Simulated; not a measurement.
# Magnetic state of EuAl2Ge2 from several starts

A self-consistent run ends on one state, which hangs on the start. Several orders of EuAl2Ge2 are therefore started and their energies compared.

Main program and level: unnamed code; PBE with U = 6 eV on Eu f; plane-wave spin-polarised DFT, collinear, PAW, self-consistent single point; PAW set soft_1.

**What experiment says.**

“Anisotropic magnetism and electronic structure of trigonal EuAl2Ge2 single crystals” (2023, arxiv:2301.09613) reports for EuAl2Ge2, trigonal CaAl2Si2-type, by isothermal magnetization (flux-grown single crystal, 2 K): moment (saturation moment per Eu) 7 ± 0.5 μB [field-saturated moment from magnetization, not the zero-field ordered moment].

Most raw output is cut from this account.

### 1. The structure

It takes space group P-3m1 (No. 164, trigonal). The conventional cell has a = 4.214 Å, b = 4.214 Å, c = 7.320 Å, α = 90.00°, β = 90.00°, γ = 120.00°. Nearest to Eu lie 6 Ge at 3.13 Å. Al has 4 Ge at 2.53 to 2.71 Å nearest. Nearest to Ge lie 4 Al at 2.53 to 2.71 Å and 3 Eu at 3.13 Å. Farther neighbours are not listed.

### 2. Run 1 (ferro +)

The first start has every moment pointing the same way.

The input, input.yaml:

```yaml
crystal:
  lattice:
    - [4.214, 0.0, 0.0]
    - [-2.107, 3.6494310515, 0.0]
    - [0.0, 0.0, 7.32]
  atoms:
    - { symbol: Eu, position: [0.0, 0.0, 0.0], spin: 7.0 }
    - { symbol: Al, position: [0.3333333333, 0.6666666667, 0.6383] }
    - { symbol: Al, position: [0.6666666667, 0.3333333333, 0.3617] }
    - { symbol: Ge, position: [0.3333333333, 0.6666666667, 0.2684] }
    - { symbol: Ge, position: [0.6666666667, 0.3333333333, 0.7316] }
magnetization:
  spin_polarized: true
kpoints:
  mp_grid: { grid: [8, 8, 4] }
hamiltonian:
  xc: pbe
  hubbard:
    sites: [{ species: Eu, l: f, u_eff: 6.0 }]
    projectors: ortho-atomic
  pseudopotentials: { kind: paw, paw: { folder: soft_1 } }
scf:
  occupations: { method: fermi_dirac, width: 0.05 }
  lower_state_search: "off"
checkpoint:
  write: ground.run
  compress: false
  write_wavefunctions: false
  write_every: 100000
output:
  write_density: true
  write_potential: true
  elf: true
  volumetric_format: npy
```

Launch:

```console
$ dft run input.yaml --threads 4 --pin off --max-ram 8192MiB --backend cpu --events-out ev --progress --plain --runs-dir out
```

The job ended after 9.7 s (4 threads of Arm Neoverse V1, shared host; peak memory 0.6 GiB).

Site moment by atom:

```tsv
atom	site moment (μB)
Eu1	6.90
Al2	-0.01
Al3	-0.01
Ge4	-0.02
Ge5	-0.02
```

The run ends ferromagnetic, with moments up to 6.90 μB.

Spin density in the ac plane at fractional y = 0.333, with atoms of Al and Ge within 0.2 Å of it.

Ten even steps from '_' (-1.01 × 1e-2 e/Å³) to '@' (3.75 × 1e-2 e/Å³), each cell a mean:
```
**##@@%%**==----::::::----==
++******++==--::::::::::----
--========--::....__....::--
----------::::..________..::
::------::::..____..____..::
::::::::::......::--::......
::::::::::......::--::......
..::::::::..................
..::::::....................
..::::::::..................
::::::::::..................
::::::::::::....::::::......
::::::::::::::::::::::::::..
..::::::......::::::::::....
..::::::........::::::......
..::::::..........::::......
..::::::::........::::......
::::::::::::....::::::......
::::::::::::::::::::::::::::
::------::::::::::::::::::::
--======------::::::::::----
==++++++==------------------
++##%%##**==--------------==
**%%@@@@**==--------------==
```
Columns run along a (4.2 Å), rows up along c (7.3 Å). Atoms in or near the plane, at fractional coordinates: Al at (0.67, 0.36), Ge at (0.67, 0.73).

Valence density in the ac plane at fractional y = 0.333, with atoms of Al and Ge within 0.2 Å of it. It is the smooth field of the valence electrons, not physical close to the nuclei.

Ten steps, logarithmic in the rise over the least value, from '_' (0 e/Å³) to '@' (34 e/Å³), each cell a mean:
```
____________________________
____________________________
________________........____
______________..::::::....__
____________..::==**++--....
__________....--##@@%%==::..
__________....==%%@@%%++::..
__________....::++##**--....
____________....::--::....__
______________..........____
________________......______
____________________________
____________________________
____________________________
____________________________
____________________________
____________________________
____________________________
____________________________
____________________________
____________________________
____________________________
____________________________
____..______________________
```
Columns run along a (4.2 Å), rows up along c (7.3 Å). Atoms in or near the plane, at fractional coordinates: Al at (0.67, 0.36), Ge at (0.67, 0.73).

ELF in the ac plane at fractional y = 0.333, with atoms of Al and Ge within 0.2 Å of it. It is the smooth field of the valence electrons, not physical close to the nuclei.

Ten even steps from '0' (0.06) to '9' (0.75), each cell a mean:
```
01210003566310
00100026898731
10000268888873
31002577666776
63235776423578
75457874232368
86568874142368
86568874212468
75457876444578
54335677766776
43223567898865
32223457999864
33233456666654
54445663100256
75556772030168
86667994030289
87678996100599
87678998423799
76667777545677
54445554434455
11111222222222
00100000000000
01210000000000
02321000122100
```
Columns run along a (4.2 Å), rows up along c (7.3 Å). Atoms in or near the plane, at fractional coordinates: Al at (0.67, 0.36), Ge at (0.67, 0.73).

### 3. Run 2 (antiferro q=(0,1/2,0) +−)

Wavevectors q are in fractions of the reciprocal vectors of the first cell as typed.

Opposed moments come next; the k mesh has the same density, so that energies compare.

This order needs a doubled cell of 10 atoms.

input.yaml, the sections that differ from step 2:

```yaml
crystal:
  lattice:
    - [4.214, 0.0, 0.0]
    - [-4.214, 7.298862103, 0.0]
    - [0.0, 0.0, 7.32]
  atoms:
    - { symbol: Eu, position: [0.0, 0.0, 0.0], spin: 7.0 }
    - { symbol: Eu, position: [0.0, 0.5, 0.0], spin: -7.0 }
    - { symbol: Al, position: [0.3333333333, 0.3333333334, 0.6383] }
    - { symbol: Al, position: [0.3333333333, 0.8333333333, 0.6383] }
    - { symbol: Al, position: [0.6666666667, 0.1666666666, 0.3617] }
    - { symbol: Al, position: [0.6666666667, 0.6666666666, 0.3617] }
    - { symbol: Ge, position: [0.3333333333, 0.3333333334, 0.2684] }
    - { symbol: Ge, position: [0.3333333333, 0.8333333333, 0.2684] }
    - { symbol: Ge, position: [0.6666666667, 0.1666666666, 0.7316] }
    - { symbol: Ge, position: [0.6666666667, 0.6666666666, 0.7316] }
kpoints:
  mp_grid: { grid: [8, 4, 4] }
# magnetization, hamiltonian, scf, checkpoint: as in step 2
# output: removed
```

Elapsed: 54 s, on 4 threads; peak memory 1.6 GiB; 3.4 min of CPU time.

Site moment by atom:

```tsv
atom	site moment (μB)
Eu1	6.90
Eu2	-6.90
Al3	0.00
Al4	0.00
Al5	0.00
Al6	0.00
Ge7	0.00
Ge8	0.00
Ge9	0.00
Ge10	0.00
```

The run ends antiferromagnetic, with moments up to 6.90 μB, 0.629 meV an atom above the first run in free energy.

### 4. Energies of the orders

Lowest of the starts tried; no proof of the ground state. Ranking, by row:

```tsv
typed order	final state	order kept	energy over the lowest (meV an atom)	energy (meV a magnetic atom)	largest moment (μB)	net moment (μB a cell)	atoms
ferro +	ferromagnetic	yes	0	0	6.901	7.037	5
antiferro q=(0,1/2,0) +-	antiferromagnetic	yes	0.629	3.145	6.902	0	10
```

### 5. Outcome

| Quantity | Value |
| --- | --- |
| lowest state found | ferromagnetic (typed ferro +) |
| largest site moment in that state | 6.90 μB |
| net moment a cell in that state | 7.04 μB |
| next state | antiferromagnetic, 3.15 meV a magnetic atom higher |

What this shows: Of the runs that finished, the ferromagnetic state from the start «ferro +» lies lowest, with moments up to 6.90 μB, 3.1 meV a magnetic atom below the next, an antiferromagnetic state. The moments on Eu change by no more than 1 % between the orders, so they keep their size. A coupling run on the lowest state with moments reads a negative rotation (-3.0 meV a cell at q = (0.00, 0.00, -0.50) of its cell, a point of a coarse mesh), so another order, collinear or not, may lie lower; for orders in the ranking the self-consistent energies outweigh this reading.

**Limits.** Only free energies at a smearing of 0.05 eV are compared; with states at the Fermi level the differences shift at zero width. Only 2 distinct end states were reached, which is no proof of the ground state: further patterns and wavevectors are not in the ranking. Computed site moments are spin alone, and a bulk measurement is set against the net moment of the parallel state; measured ones hold the orbital part as well. The cell is a database entry; whether it is the phase that this substance takes at low temperature was not checked, so the results belong to this structure alone. The program's own search for lower states was off in the run that this rests on. The 4f shell is half filled, so it carries no orbital moment to first order.

Computed beside measured:

| quantity | measured | PBE with U = 6 eV on Eu f |
| --- | --- | --- |
| moment (net of the parallel state, a Eu) (μB) | 7 | 7.04 (+0.5 %) |

Measured values from arxiv:2301.09613 (2023).

Verdict: The moment is off by +0.5 %. No cell relaxation is part of this session.

[Logs and program files are shortened in this print: banners, set-up blocks, solver, clock and traceback lines can be left out without a mark of their own.]

[Logs are printed without paths, hosts, clocks, repeated set-up lines and the standing remarks that a program may print on its own settings, such as how far it seeks lower states.]

[Hosts, paths, dates, database ids (printed as entryN), source tags and the programs' standing remarks are cut or masked in the printed files.]

[Where a cell is said to come from a database of computed structures, the database is the Materials Project.]
